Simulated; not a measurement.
# Computing U for Eu in EuGe3Ir

Wanted: U for Eu in EuGe3Ir without fitting to experiment.

Main program and level: unnamed code; functionals named at each step; plane waves, U on orthogonalised atomic orbitals unless named otherwise, collinear spin, no spin–orbit coupling.

### 1. Starting point

Symmetry: I4mm, No. 107, tetragonal system. Conventional cell: a = 4.472 Å, b = 4.472 Å, c = 10.135 Å, α = 90.00°, β = 90.00°, γ = 90.00°. Nearest to Eu lie 12 Ge at 3.28 to 3.42 Å and 5 Ir at 3.52 Å. Nearest to Ge lie 2 Ir at 2.47 Å and 6 Ge at 2.77 to 3.16 Å and 4 Eu at 3.34 to 3.42 Å. Nearest to Ge lie 1 Ir at 2.40 Å and 4 Ge at 2.77 Å and 4 Eu at 3.28 Å. Ir has 5 Ge at 2.40 to 2.47 Å and 5 Eu at 3.52 Å nearest. Farther neighbours are not listed.

The cell comes from a database of computed structures, and need not be the one that the compound takes in experiment.

### 2. Choosing the state

The response depends on the magnetic state, so a state is chosen first, with a typed U.

2 starts were run under PBE with U = 6.12 eV on Eu f, ortho-atomic projectors; the lowest per atom is taken, and its run is shown. Energies are taken at zero occupation width.

input.yaml reads:

```yaml
crystal:
  lattice:
    - [-4.472308, 4.472308, 10.134746]
    - [0.0, 0.0, 10.134746]
    - [0.0, 4.472308, 0.0]
  atoms:
    - { symbol: Eu, position: [0.0, 0.000351, 0.0], spin: 7.0 }
    - { symbol: Eu, position: [0.5, 0.000351, 0.0], spin: -7.0 }
    - { symbol: Ge, position: [0.5, 0.745076, 0.5] }
    - { symbol: Ge, position: [0.0, 0.745076, 0.5] }
    - { symbol: Ge, position: [0.0, 0.245076, 0.5] }
    - { symbol: Ge, position: [0.5, 0.245076, 0.5] }
    - { symbol: Ge, position: [0.0, 0.584381, 0.0] }
    - { symbol: Ge, position: [0.5, 0.584381, 0.0] }
    - { symbol: Ir, position: [0.0, 0.347716, 0.0] }
    - { symbol: Ir, position: [0.5, 0.347716, 0.0] }
magnetization:
  spin_polarized: true
kpoints:
  mp_grid: { grid: [9, 9, 9] }
hamiltonian:
  xc: pbe
  hubbard:
    sites: [{ species: Eu, l: f, u_eff: 6.12 }]
    projectors: ortho-atomic
scf:
  occupations: { method: fermi_dirac, width: 0.1 }
output:
  eigenvalues: true
  write_density: true
  write_potential: true
  elf: true
  volumetric_format: npy
```

Command:

```sh
$ dft run input.yaml --threads 4 --pin off --max-ram 8192MiB --backend cpu --events-out ev --progress --plain --runs-dir out
```

Numbers of over 12 decimals in the logs are rounded to 6 here.

What it wrote:

```text
Engine: dft, aarch64-unknown-linux-gnu
Pseudopotentials: kind: paw
Pseudopotential: Eu, paw, valence charge 17, recommended cutoff 420 eV (normal), Eu.paw
Pseudopotential: Ge, paw, valence charge 14, recommended cutoff 420 eV (normal), Ge.paw
Pseudopotential: Ir, paw, valence charge 17, recommended cutoff 420 eV (normal), Ir.paw
Functional definition: PBE
  parameter kappa = 0.804
  parameter beta = 0.066725
  exchange = pbe_x(kappa = kappa, mu = beta*pi^2/3)
  correlation = pbe_c(beta = beta)
Crystal: 10 atoms, lattice volume = 202.711 Å³
Basis set: ecut = 420 eV, 3985 PW (Γ)
Bands: 100, of which v1, the nominal top of the filled ones, is band 76 counted from 1 (75 counted from 0)
Symmetry: 8 space group operations
Space group: P4mm (ITA 99), of the structure as read, at distance tolerance 5.9e-5 Å
Magnetic group: BNS 99.170 (UNI 830), of the structure as read, at distance tolerance 5.9e-5 Å
k-points: 75 of 729 (time reversal used)
Non-local potential: Eu, projectors of the file, l = 0: 3, l = 1: 2, l = 2: 2, l = 3: 3
Non-local potential: Ge, projectors of the file, l = 0: 2, l = 1: 2, l = 2: 3, l = 3: 1
Non-local potential: Ir, projectors of the file, l = 0: 3, l = 1: 2, l = 2: 2, l = 3: 1
PAW form: soft (Blöchl's): semilocal exchange-correlation on the pseudo side does not see the compensation charge
PAW one-centre angular grid: Eu, 590 points (default); XC on 64 Gauss nodes
PAW one-centre angular grid: Ge, 590 points (default); XC on 64 Gauss nodes
PAW one-centre angular grid: Ir, 590 points (default); XC on 64 Gauss nodes
[...]
Spin contamination: 7.0185 ħ² per cell (⟨S²⟩ above its minimum at these occupations)
Per-site moments (μB) at R_I (Å): [(6.916055, 1.350963), (-6.916056, 1.350963), (-0.00534242, 1.017334), (0.00534239, 1.017334), (-0.00534242, 1.017334), (0.00534239, 1.017334), (0.00492072, 0.989398), (-0.00492077, 0.989398), (0.00227116, 0.989398), (-0.00227123, 0.989398)]
Free energy (F): -67178.641312 eV
Harris-Foulkes:  -67178.641312 eV  (|F-HF|=1.68e-8)
Internal energy: -67178.527567 eV  (E = F + TS)
E sigma→0 (E₀):  -67178.584440 eV
Entropy (-TS):   -0.113745 eV (-11.375 meV/atom)
Fermi energy:    13.247515 eV
--- Per-component energies (eV) ---
  E_band       = -989.900879
  E_kinetic    = 2618.895605
  E_local      = -20039.456950  (includes V_loc(G=0)·N_el)
  E_nonlocal   = 3611.790999
  E_hartree    = 8521.179045
  E_xc         = -1346.266761
  E_vxc        = -1396.984381  (∫ρ·V_xc dr)
  E_hubbard    = 0.467331  (on-site DFT+U / exact-exchange correction)
  E_vhub       = -41.559710  (the Hubbard potential's part of the band-sum identity)
  E_paw        = -43344.015385  (= ΣΔE_a)
  E_vpaw       = -2784.954782  (= ΣTr[D̂ρ^β])
  E_aug_tail   = 0.002142  (compensation charges beyond the density's cutoff)
  E_ewald      = -17201.123594
  E_smearing   = -0.113745  (= −TS)
  E_closure    = 0.000000  (closes the sum)
  Σ components = -67178.641312   (vs F -67178.641312, Δ=0.00e0)
--- Band table (eV; the first three rows and the last of 150) ---
  k-point 0 ↑: bands = [... 72 lower, 12.2700, 12.2700, 13.1271, 13.8950, 13.8950, 14.8312, 15.1848, 15.1848, ... 20 higher]
  k-point 1 ↑: bands = [... 72 lower, 12.4476, 12.5361, 12.8706, 13.4140, 13.7324, 14.5568, 14.6921, 15.2781, ... 20 higher]
  k-point 2 ↑: bands = [... 72 lower, 12.1529, 12.6758, 13.0314, 13.1405, 13.8831, 13.8893, 13.9760, 15.1675, ... 20 higher]
  k-point 74 ↓: bands = [... 72 lower, 11.9851, 11.9929, 12.3402, 14.6146, 14.6146, 14.8345, 14.8974, 14.8974, ... 20 higher]
Occupation matrices written to <dir>
[key lines of the parts left out:]
SCF converged after 18 iterations (10 of them in the search for the orbital order of the open f shells)
Magnetization: -0.0000 μB (76.0000 up, 76.0000 down)
```

Wall time 5.9 min (4 threads of Arm Neoverse V1, shared host); peak memory 3 GiB.

| start | atoms | final state | energy (meV an atom) |
| --- | --- | --- | --- |
| parallel + | 5 | ferromagnetic | 0.5 |
| compensated q=(1/2,1/2,1/2) +− | 10 | antiferromagnetic | 0.0 |

Spin moment in the sphere by atom:

| atom | spin moment in the sphere (μB) |
| --- | --- |
| Eu1 | 6.92 |
| Eu2 | -6.92 |
| Ge3 | -0.01 |
| Ge4 | 0.01 |
| Ge5 | -0.01 |
| Ge6 | 0.01 |
| Ge7 | 0.00 |
| Ge8 | 0.00 |
| Ir9 | 0.00 |
| Ir10 | 0.00 |

Spin density of the compensated q=(1/2,1/2,1/2) +− start:

Spin density in the ab plane at fractional z = 0.000, with atoms of Eu and Ge and Ir within 0.2 Å of it.

Ten even steps from '0' (-13 e/Å³) to '9' (13 e/Å³), each cell a mean:
```
9965555554444444300344444455555556
5765555555544444442344444444555555
5555555555555444444444444444445555
5555555555545544444444444444544555
5555555555544555444444444444554445
5555555555554455544444444444455444
4455555555555445555444444444445544
4445555555555444555544444444445554
4444555555555445555554444444445544
4444445555554444555555544444455554
4455544555544444455444554444555555
5555555455544444444444445444555555
5555555445544445544444445544555544
4555544444554445554444555554455544
4455544444445544555444555555544554
4445544444444555455544555555554445
4555544444444455554444555555555444
4455554444444444555444455555555554
4445554444444444455544455555555555
5444555444444444445554445555555555
5554455444444444444455445555555555
5555444444444433444445555555555665
6555554444444442134444455555555578
9655555544444443003444444555555569
```
Columns run along a (11.9 Å), rows up along b (10.1 Å). Atoms in or near the plane, at fractional coordinates: Eu at (0.00, 0.00), Eu at (0.50, 0.00), Ge at (0.00, 0.58), Ge at (0.50, 0.58), Ir at (0.00, 0.35), Ir at (0.50, 0.35).

### 3. PBE

A run without U, to see what the plain functional makes of this start.

input.yaml: that of step 2 with these lines changed.

```diff
@@ -6,4 +6,4 @@
   atoms:
-    - { symbol: Eu, position: [0.0, 0.000351, 0.0], spin: 7.0 }
-    - { symbol: Eu, position: [0.5, 0.000351, 0.0], spin: -7.0 }
+    - { symbol: Eu, position: [0.0, 0.000351, 0.0], spin: 7.6 }
+    - { symbol: Eu, position: [0.5, 0.000351, 0.0], spin: -7.6 }
     - { symbol: Ge, position: [0.5, 0.745076, 0.5] }
@@ -19,8 +19,5 @@
 kpoints:
-  mp_grid: { grid: [9, 9, 9] }
+  mp_grid: { grid: [10, 10, 10] }
 hamiltonian:
   xc: pbe
-  hubbard:
-    sites: [{ species: Eu, l: f, u_eff: 6.12 }]
-    projectors: ortho-atomic
 scf:
@@ -29,5 +26 @@
   eigenvalues: true
-  write_density: true
-  write_potential: true
-  elf: true
-  volumetric_format: npy
```

What it wrote:

```text
Warning: where an SCF of this run starts from atoms to list the orders of its open shells, Eu (site 0, from 0) starts with 6.32 μB on its 4f shell and 0.68 μB on its 5d shell, in the place of the 7.60 μB that the deck gives it: its open shells can hold no more by Hund's first rule. To start from spheres of the given moment, type scf.initial_density.shell_occupations: []
[...]
basis.fft_grid_basis auto: the FFT boxes are laid along the combinations [[1, -1, -1], [0, 1, 0], [0, 0, 1]] of the cell's own vectors, 4.472, 10.135 and 4.472 Å long. The dense box has 30×72×30 points. Along the cell's own vectors, as sized, it would have 80×72×30, 2.67 times as many. basis.fft_grid_basis: typed keeps the cell's own vectors: state it where this run's energies or levels are differenced outside the engine with another run's, or held beside a run that keeps those vectors.
[...]
Crystal: 10 atoms, lattice volume = 202.711 Å³
Basis set: ecut = 420 eV, 3985 PW (Γ), FFT grids on a1−a2−a3, a2, a3
Bands: 101, of which v1, the nominal top of the filled ones, is band 76 counted from 1 (75 counted from 0)
Symmetry: 8 space group operations
[...]
k-points: 126 of 1000 (time reversal used)
[...]
Starting moments: Σ|m| = 15.2 μB on 2 of 10 sites
[...]
SCF iter   1: F=—  HF=-67179.586389 eV  |F-HF|=—  |Δ(HF+E_count)|=         —  Δρ=2.44e-2 (↑2.44e-2 ↓2.44e-2)  dr2=6.05e0  dr2_m=4.91e-1  M=0.000 μB ∫|m|=13.458 μB  β_m=0.30  ethr=3.10e-3  ⟨swp⟩=5.5  Hψ=42526  notcnv=0  defer=451
[...]
SCF iter  15: F=-67179.650707 eV  HF=-67179.650707 eV  |F-HF|=5.24e-8  |Δ(HF+E_count)|=   6.05e-9  Δρ=3.16e-6 (↑3.16e-6 ↓3.16e-6)  dr2=4.89e-8  dr2_m=9.05e-9  M=0.000 μB ∫|m|=13.848 μB  ethr=2.59e-12  ⟨swp⟩=9.8  Hψ=58990  notcnv=0
SCF 1 converged in 15 iterations: F = -67179.650707 eV  dr2 = 4.89e-8
[...]
SCF converged after 15 iterations
Magnetization: 0.0000 μB (76.0000 up, 76.0000 down)
Absolute magnetization: 13.8506 μB (∫|ρ↑−ρ↓|, with the PAW one-centre terms)
[...]
Per-site moments (μB) at R_I (Å): [(6.690570, 1.350963), (-6.690570, 1.350963), (-0.00595925, 1.017334), (0.00595925, 1.017334), (-0.00595925, 1.017334), (0.00595925, 1.017334), (0.0045076, 0.989398), (-0.0045076, 0.989398), (-0.00118799, 0.989398), (0.00118799, 0.989398)]
Free energy (F): -67179.650707 eV
[...]
Internal energy: -67179.421492 eV  (E = F + TS)
E sigma→0 (E₀):  -67179.536099 eV
Entropy (-TS):   -0.229214 eV (-22.921 meV/atom)
Fermi energy:    13.422714 eV
[...]
--- Band table (eV; the first three rows and the last of 252) ---
  k-point 0 ↑: bands = [... 72 lower, 13.0082, 13.0694, 13.1813, 13.9647, 13.9647, 14.8053, 15.0398, 15.0398, ... 21 higher]
  k-point 1 ↑: bands = [... 72 lower, 13.0337, 13.0846, 13.2268, 13.5886, 13.7221, 14.5844, 14.7261, 15.1872, ... 21 higher]
  k-point 2 ↑: bands = [... 72 lower, 13.0173, 13.0284, 13.2847, 13.4402, 13.7319, 13.9462, 14.0394, 15.0295, ... 21 higher]
  k-point 125 ↓: bands = [... 72 lower, 12.9935, 12.9935, 12.9984, 13.0239, 13.0269, 15.0900, 15.3361, 16.6444, ... 21 higher]
```

It took 3.1 min on 4 threads; peak memory 2.8 GiB; 12 min of CPU time.

Numbers from this step:

```yaml
magnetization: 0 μB
final_state: antiferromagnetic
largest_moment: 6.691 μB
```

### 4. PBE, one cell

The cheapest recipe shifts the site in the one cell.

input.yaml: that of step 3 with these lines changed.

```diff
@@ -19,5 +19,8 @@
 kpoints:
-  mp_grid: { grid: [10, 10, 10] }
+  mp_grid: { grid: [9, 9, 9] }
 hamiltonian:
   xc: pbe
+  hubbard:
+    sites: [{ species: Eu, l: f, u_eff: linear-response }]
+    projectors: ortho-atomic
 scf:
```

What it wrote:

```text
[...]
davidson cushion auto → off  (block headroom 25 ≥ Hubbard manifold empty extent 8; pin scf.eigensolver.cushion to override)
LR-U cycle 1: input U_eff = [0.000, 0.000] eV
Crystal: 10 atoms, lattice volume = 202.711 Å³
Basis set: ecut = 420 eV, 3985 PW (Γ), FFT grids on a1−a2−a3, a2, a3
Bands: 101, of which v1, the nominal top of the filled ones, is band 76 counted from 1 (75 counted from 0)
Symmetry: 8 space group operations
[...]
k-points: 75 of 729 (time reversal used)
[...]
Starting moments: Σ|m| = 15.2 μB on 2 of 10 sites
[...]
SCF iter  10: F=—  HF=-67179.597149 eV  |F-HF|=—  |Δ(HF+E_count)|=   6.00e-2  Δρ=2.71e-3 (↑2.71e-3 ↓2.71e-3)  dr2=2.76e-2  dr2_m=7.54e-3  M=0.000 μB ∫|m|=13.785 μB  β_m=0.30  ethr=6.33e-6  ⟨swp⟩=4.0  Hψ=16415  notcnv=0  defer=3
[...]
spin-set hold released at iteration 10 (site moments contracting): the magnetisation degrees of freedom join the quasi-Newton model from the next iteration; the mixer history was flushed
SCF iter  11: F=—  HF=-67179.628265 eV  |F-HF|=—  |Δ(HF+E_count)|=   3.11e-2  Δρ=4.36e-3 (↑4.36e-3 ↓4.36e-3)  dr2=9.08e-2  dr2_m=1.63e-2  M=0.000 μB ∫|m|=13.956 μB  β_m=0.26  ethr=6.33e-6  ⟨swp⟩=4.0  Hψ=16386  notcnv=0  recentre
[...]
SCF iter  23: F=-67179.649822 eV  HF=-67179.649822 eV  |F-HF|=2.91e-11  |Δ(HF+E_count)|=  1.46e-11  Δρ=3.55e-8 (↑3.55e-8 ↓3.55e-8)  dr2=7.25e-12  dr2_m=9.60e-13  M=0.000 μB ∫|m|=13.846 μB  ethr=3.14e-12 (applied; sched 1.00e-12)  ⟨swp⟩=2.0  Hψ=13394  notcnv=0
SCF 1 converged in 23 iterations: F = -67179.649822 eV  dr2 = 7.25e-12
[...]
Starting moments: Σ|m| = 15.2 μB on 2 of 10 sites; this step starts from the density that it was given
[...]
the translation (0.5, 0, 0) carries every atom to within crystal.symmetry.tolerance of an atom of its element with the starting moment reversed, but both spin channels are solved: the Hamiltonian holds a term that the translation does not carry onto itself
[...]
SCF 2 converged in 17 iterations: F = -67179.565647 eV  dr2 = 6.55e-12
[...]
SCF 3 converged in 17 iterations: F = -67179.734016 eV  dr2 = 1.90e-13
[...]
LR-U cycle 1: largest |computed − input| of the U and V asked for = 7.2695 eV
LR-U result after 1 cycle(s), on one cell, whose images are shifted too, at d_alpha = 0.0125 eV:
  orbit [0]: n₀ = 6.7348, χ₀ = -1.0751 eV⁻¹, χ = -0.1218 eV⁻¹, U = 7.269 eV, projected Ū = 7.269 eV over the magnetic orbit of site 0 (written back: yes)
[...]
Signs of the perturbation — the screened responses to the two lie 0.02 % off their mean on orbit [0]
[...]
SCF 4 converged in 14 iterations: F = -67178.561774 eV  dr2 = 3.14e-8
SCF converged after 14 iterations
Magnetization: 0.0000 μB (76.0000 up, 76.0000 down)
Absolute magnetization: 14.3203 μB (∫|ρ↑−ρ↓|, with the PAW one-centre terms)
[...]
Per-site moments (μB) at R_I (Å): [(6.930850, 1.350963), (-6.930850, 1.350963), (-0.00512078, 1.017334), (0.00512078, 1.017334), (-0.00512078, 1.017334), (0.00512078, 1.017334), (0.00492911, 0.989398), (-0.00492911, 0.989398), (0.00290458, 0.989398), (-0.00290458, 0.989398)]
Free energy (F): -67178.561774 eV
[...]
Internal energy: -67178.448629 eV  (E = F + TS)
E sigma→0 (E₀):  -67178.505201 eV
Entropy (-TS):   -0.113145 eV (-11.314 meV/atom)
Fermi energy:    13.238315 eV
[...]
--- Band table (eV; the first three rows and the last of 150) ---
  k-point 0 ↑: bands = [... 72 lower, 12.2642, 12.2642, 13.1243, 13.8841, 13.8841, 14.8335, 15.1937, 15.1937, ... 21 higher]
  k-point 1 ↑: bands = [... 72 lower, 12.4302, 12.5195, 12.8522, 13.4013, 13.7282, 14.5594, 14.6925, 15.2813, ... 21 higher]
  k-point 2 ↑: bands = [... 72 lower, 12.1378, 12.6640, 13.0180, 13.1320, 13.8793, 13.8818, 13.9706, 15.1743, ... 21 higher]
  k-point 74 ↓: bands = [... 72 lower, 11.8401, 11.9460, 12.3064, 14.6144, 14.6144, 14.8383, 14.8957, 14.8957, ... 21 higher]
Occupation matrices written to <dir>
```

The job ended after 12 min (4 threads; peak memory 3.1 GiB; 47 min of CPU time).

Bare and screened response, and U:

| site | electrons | χ₀ (1/eV) | χ (1/eV) | U (eV) |
| --- | --- | --- | --- | --- |
| Eu1 | 6.735 | -1.075 | -0.1218 | 7.27 |
| Eu2 | 6.735 | -1.075 | -0.1218 | 7.27 |

For Eu1 the on-site elements alone give 1/χ₀ − 1/χ = 7.28 eV, the inverses of the full matrices 7.19 eV, and the program reports 7.27 eV, after an interpolation towards a dense mesh that it makes on unshifted meshes and on single cells of several shells. The state, moments and gap printed next belong to the closing SCF at this U.

Numbers from this step:

```
magnetization  : 0 μB
final state    : antiferromagnetic
largest moment : 6.931 μB
```

U on Eu is 7.27 eV. All images of the site are shifted together here, so the value is not converged.

[end of part 1 of 2]

[Logs and program files are shortened in this print: banners, set-up blocks, solver, clock and traceback lines can be left out without a mark of their own.]

[Logs are printed without paths, hosts, clocks, repeated set-up lines and the standing remarks that a program may print on its own settings, such as how far it seeks lower states.]

[Hosts, paths, dates, database ids (printed as entryN), source tags and the programs' standing remarks are cut or masked in the printed files.]

[Where a cell is said to come from a database of computed structures, the database is the Materials Project.]
